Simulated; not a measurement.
# Quasiparticle gap of RbCaH3 (Pm-3m), part 2 of 2

Aim: the quasiparticle gap of RbCaH3 (Pm-3m), starting from PBE.

PBE, then G0W0 on it, plane waves, PAW. Known limits of the many-body steps: finite bands, screening cutoff and k mesh; no spin-orbit coupling in G0W0.

So far. Step 2 (The PBE band structure): Over mesh and path the gap is 3.281 eV, direct, at k = (0.500, 0.500, 0.000). Step 3 (One-shot GW): Over all 10 irreducible mesh points the G0W0 gap is 5.738 eV, from k = (0.000, 0.000, -0.500) to k = (0.000, -0.500, -0.500). The PBE gap of this run on the mesh is 3.281 eV. Other states bound it: the two that bound the G0W0 gap lie 3.401 eV apart in PBE, so state for state the correction is 5.738 − 3.401 = +2.337 eV, while gap against gap it is 5.738 − 3.281 = +2.457 eV.

In doubt: masses and optical values from hybrid runs of this build are listed as unsure (in some of the runs), which bears on the screening that GW takes from such a start.

### 4. Spin-orbit coupling in PBE

This run has two-component orbitals with spin-orbit coupling.

This step: DFT, PBE with spin-orbit coupling, plane waves, PAW.

File input.yaml:

```yaml
crystal:
  lattice:
    - [4.547, 0.0, 0.0]
    - [0.0, 4.547, 0.0]
    - [0.0, 0.0, 4.547]
  atoms:
    - { symbol: Rb, position: [0.0, 0.0, 0.0] }
    - { symbol: Ca, position: [0.5, 0.5, 0.5] }
    - { symbol: H, position: [0.0, 0.5, 0.5] }
    - { symbol: H, position: [0.5, 0.0, 0.5] }
    - { symbol: H, position: [0.5, 0.5, 0.0] }
kpoints:
  mp_grid: { grid: [6, 6, 6] }
  band_path:
    path: [[0.0, 0.0, 0.0], [0.0, 0.5, 0.0], [0.5, 0.5, 0.0], [0.5, 0.5, 0.5]]
    npoints: 1
hamiltonian:
  xc: pbe
scf:
  occupations: { method: fixed }
  n_extra_bands: 10
magnetization:
  noncollinear: true
  spin_orbit: true
output:
  forces: true
  stress: true
  eigenvalues: true
```

Launch:

```sh
> dft run input.yaml --threads 3 --pin off --max-ram 64512MiB --backend cuda --events-out ev --progress --plain --runs-dir out --devices 1 --max-vram 24GiB  # rebuilt from the run's record
```

Numbers of over 12 decimals in the logs are rounded to 6 here.

What it wrote:

```text
[...]
GPUs: using 1 of 1 available (devices: 1).
[...]
non-collinear run that drives no moment, with spin-orbit: no starting moment large enough to seed its density (crystal.atoms[].spin), no starting occupations that ask for one, no magnetisation constraint and no magnetic field, so the semilocal B_xc is pinned to zero
[...]
GPU FFT provider: cuFFT
GPU libraries: cuBLAS 13.8.2, cuFFT 12.4.0, cuSOLVER 12.3.4
Crystal: 5 atoms, lattice volume = 94.010 Å³
Basis set: ecut = 420 eV, 1839 PW (Γ), exchange–correlation on 64×64×64 points (8 copies of the dense FFT grid, shifted against one another)
Bands: 32, of which v1, the nominal top of the filled ones, is band 22 counted from 1 (21 counted from 0)
Symmetry: 48 space group operations + 48 with time reversal
[...]
k-points: 20 of 216
Projection manifold: j_resolved (fully-relativistic pseudo-atomic orbitals)
[...]
GPU buffer pool allocated for 32768 grid points (all kernels)
[...]
SCF iter   1: F=—  HF=-5135.301273 eV  |F-HF|=—  |Δ(HF+E_count)|=         —  Δρ=5.19e-2  dr2=3.05e0  dr2_m=0.00e0 (ungated)  ethr=3.10e-3  |M|=0.00e0 ∫|m|=0.00e0 μB  |m|>n=0.0e0 m-floor=0.0e0 τ_xc=0.0e0  β_m=0.30  ⟨swp⟩=6.9  Hψ=1406  notcnv=0  defer=106
[...]
spin=Noncollinear: Resta preconditioning applied to the charge; magnetization (m_x, m_y, m_z) channels mix plain (no charge-response kernel on spin).
SCF iter   2: F=—  HF=-5134.711675 eV  |F-HF|=—  |Δ(HF+E_count)|=   5.90e-1  Δρ=3.31e-2  dr2=1.37e0  dr2_m=0.00e0 (ungated)  ethr=3.10e-3  |M|=0.00e0 ∫|m|=0.00e0 μB  |m|>n=0.0e0 m-floor=0.0e0 τ_xc=0.0e0  β_m=0.59  ⟨swp⟩=2.2  Hψ=507  notcnv=0  defer=100
[...]
SCF iter   7: F=-5134.299443 eV  HF=-5134.299443 eV  |F-HF|=3.75e-8  |Δ(HF+E_count)|=   1.89e-6  Δρ=6.18e-6  dr2=3.48e-8  dr2_m=0.00e0 (ungated)  ethr=4.55e-10  |M|=0.00e0 ∫|m|=0.00e0 μB  |m|>n=0.0e0 m-floor=0.0e0 τ_xc=0.0e0  ⟨swp⟩=15.3  Hψ=2387  notcnv=0
SCF 1 converged in 7 iterations: F = -5134.299443 eV  dr2 = 3.48e-8
[...]
concurrent solve slots: 2 of 3 are kept, ahead of what memory takes: no pass of the eigensolver takes more rounds on 2
[...]
SCF converged after 7 iterations
Magnetization: |M| = 0.0000 μB,  M = (+0.0000, +0.0000, +0.0000) μB
Absolute magnetization: 0.0000 μB (∫|m|)
  site 0: m = (+0.0000, +0.0000, +0.0000) μB, |m| = 0.0000 μB  (R = 1.33 Å)
  site 1: m = (+0.0000, +0.0000, +0.0000) μB, |m| = 0.0000 μB  (R = 0.94 Å)
  site 2: m = (+0.0000, +0.0000, +0.0000) μB, |m| = 0.0000 μB  (R = 0.94 Å)
  site 3: m = (+0.0000, +0.0000, +0.0000) μB, |m| = 0.0000 μB  (R = 0.94 Å)
  site 4: m = (+0.0000, +0.0000, +0.0000) μB, |m| = 0.0000 μB  (R = 0.94 Å)
Free energy (F): -5134.299443 eV
[...]
Internal energy: -5134.299443 eV  (E = F + TS)
E sigma→0 (E₀):  -5134.299443 eV
Fermi energy:    1.996901 eV
[...]
--- Stress (GPa, compression-positive) ---
       -0.118290      -0.000000       0.000000
       -0.000000      -0.118290       0.000000
        0.000000       0.000000      -0.118290
  P = ⅓ Tr σ = -0.1183 GPa (-1.183 kbar)
--- Band table (eV; the first three rows and the last of 20) ---
  k-point 0: bands = [... 18 lower, 1.6454, 1.6454, 1.6454, 1.6454, 8.1825, 8.1825, 8.1825, 8.1825, ... 6 higher]
  k-point 1: bands = [... 18 lower, 1.6680, 1.6680, 1.6978, 1.6978, 8.0370, 8.0370, 8.0500, 8.0500, ... 6 higher]
  k-point 2: bands = [... 18 lower, 1.5727, 1.5727, 1.8094, 1.8094, 7.7952, 7.7952, 7.8163, 7.8163, ... 6 higher]
  k-point 19: bands = [... 18 lower, 1.8147, 1.8147, 1.8147, 1.8147, 6.4617, 6.4617, 6.5506, 6.5506, ... 6 higher]
```

Wall time 5.3 s (1 × NVIDIA H100 80GB HBM3 (shared by 3 runs) with 3 threads of AMD EPYC 7R13 (Zen 3), shared host); peak memory 0.97 GiB; 9.3 s of CPU time.

Numbers from this step:

- pressure: -0.1183 GPa
- gap: 3.274 eV
- valence top at: M
- conduction bottom at: M
- least direct gap: 3.274 eV

Over mesh and listed points the gap is 3.274 eV, direct, at k = (0.500, 0.500, 0.000). PBE+SOC against PBE: 3.274 − 3.281 = −0.007 eV, with the same mesh, set of files (read in its fully relativistic form for the spin-orbit run) and cutoff, and both edges at the same k points. The spin-orbit run sees mesh and listed points alone, so its gap is an upper bound: the coupling can move an edge off these points, and the change over the zone, its sign included where it is small, is not known.

### 5. The runs together

Each gap is the least one over the points named; times are wall times on shared hosts, not benchmarks. A G0W0 time includes the run's own self-consistent start. Runs with listed points see these and the mesh alone, so an edge that moves elsewhere is missed. Rows marked * are further runs, not shown as steps, whose inputs differ from the G0W0 step on the same start in the columns given; solver thresholds can differ too. Symmetry makes (0.500, 0.500, 0.000) and (0.000, -0.500, -0.500) one point.

```csv
level,mesh,"files, cutoff","bands summed, screening",points,gap (eV),valence top,conduction bottom,least direct gap (eV),time
PBE,6×6×6,"soft_2 PAW, 420 eV",-,mesh and path,3.281,"(0.500, 0.500, 0.000)","(0.500, 0.500, 0.000)",3.281,9.3 s
PBE+SOC,6×6×6,"soft_2 PAW, 420 eV",-,mesh and listed points,3.274,"(0.500, 0.500, 0.000)","(0.500, 0.500, 0.000)",3.274,5.3 s
G0W0@PBE*,4×4×4,"soft_2 PAW, 420 eV","224, 100 eV",all 10 irreducible mesh points,5.658,"(0.000, 0.000, -0.500)","(0.000, -0.500, -0.500)",5.705,8.7 s
G0W0@PBE,4×4×4,"soft_2 PAW, 420 eV","614, 200 eV",all 10 irreducible mesh points,5.738,"(0.000, 0.000, -0.500)","(0.000, -0.500, -0.500)",5.789,18 s
G0W0@PBE*,4×4×4,"soft_2 PAW, 420 eV","614, 200 eV, plasmon pole",all 10 irreducible mesh points,5.788,"(0.000, 0.000, -0.500)","(0.000, -0.500, -0.500)",5.844,24 s
```

### 6. Outcome

```yaml
pbe_gap_over_mesh_and_path: 3.281 eV, direct, at k = (0.500, 0.500, 0.000)
g0w0_pbe_gap_over_all_10_irreducible_mesh_points: 5.738 eV, from k = (0.000, 0.000, -0.500) to k = (0.000, -0.500, -0.500)
pbe_soc_gap_over_mesh_and_listed_points: 3.274 eV
gw_settings: 4×4×4 mesh, 603 empty bands, screening to 200 eV
known_limits: finite bands, screening cutoff and k mesh; no spin-orbit coupling in G0W0
```

**Reading.** Over all 10 irreducible mesh points the G0W0 gap is 5.738 eV, from k = (0.000, 0.000, -0.500) to k = (0.000, -0.500, -0.500). The PBE gap of this run on the mesh is 3.281 eV. Other states bound it: the two that bound the G0W0 gap lie 3.401 eV apart in PBE, so state for state the correction is 5.738 − 3.401 = +2.337 eV, while gap against gap it is 5.738 − 3.281 = +2.457 eV. The valence state moves by 0.369 − 1.869 = −1.500 eV and the conduction state by 6.107 − 5.271 = +0.836 eV, on the run's own scale; with 224 bands the edge states move by −1.353 and +0.903 eV, so the split between the edges depends on the bands and cutoff. Both edges that PBE shows over mesh and path lie at k points where levels were corrected. G0W0 has the valence top at another k point than that. Levels at other points were not corrected, so a lower G0W0 gap elsewhere in the zone is not ruled out. From 224 bands and 100 eV to 614 bands and 200 eV the gap moves by 5.738 − 5.658 = +0.080 eV; bands and screening cutoff rise together, so their parts are not told apart. Two runs can't test a law of convergence, so the limit is not known. With the plasmon pole model in place of the contour deformation model and all else as in the G0W0@PBE row with 614 bands, the gap differs by 5.788 − 5.738 = +0.050 eV. G0W0 on other starts in this series, not shown as steps and not all at these settings: 6.370 eV on HSE06 (4×4×4, soft_2 PAW, 614 bands, 200 eV) and 5.539 eV on LDA (4×4×4, soft_2 PAW, 614 bands, 200 eV). PBE+SOC against PBE: 3.274 − 3.281 = −0.007 eV, with the same mesh, set of files (read in its fully relativistic form for the spin-orbit run) and cutoff, and both edges at the same k points. The spin-orbit run sees mesh and listed points alone, so its gap is an upper bound: the coupling can move an edge off these points, and the change over the zone, its sign included where it is small, is not known. What spin-orbit coupling does to the G0W0 levels was not computed, so no sum with the G0W0 gap is formed. The G0W0 runs are scalar-relativistic. This is the ideal cubic cell; tilts or off-centring, which many perovskites show locally, are not in it. No pair of G0W0 runs that differ in the mesh alone is shown (4×4×4 is a supercell whose nearest images lie 18 Å apart), so the error from the mesh is not known here. G0W0 is shown with one set of atomic data (soft_2 PAW), so the error from the files is not known here.

[Paths, hosts, dates, memory and timing lines, banners, echoed tables and standing remarks are left out of the program output.]

[Logs are printed without paths, hosts, clocks, repeated set-up lines and the standing remarks that a program may print on its own settings, such as how far it seeks lower states.]

[Runs of the session that timed out or met a known fault of the program may be left out.]

[Cells called generated may have been cut or substituted from an entry of the Crystallography Open Database or the Materials Project.]

[Hosts, paths, dates, database ids (printed as entryN), source tags and the programs' standing remarks are cut or masked in the printed files.]

[Where an RPA ε∞ is given, it is that of the G0W0 mesh and is not shown converged in it. Names of k-points follow the symmetry that the program found, which can be lower than the space group named. Band edges on a path are those of the sampled points; other points can move an edge, and change direct to indirect where valleys lie close.]

[Hybrid gaps are those of their k-mesh and are not shown converged in it.]
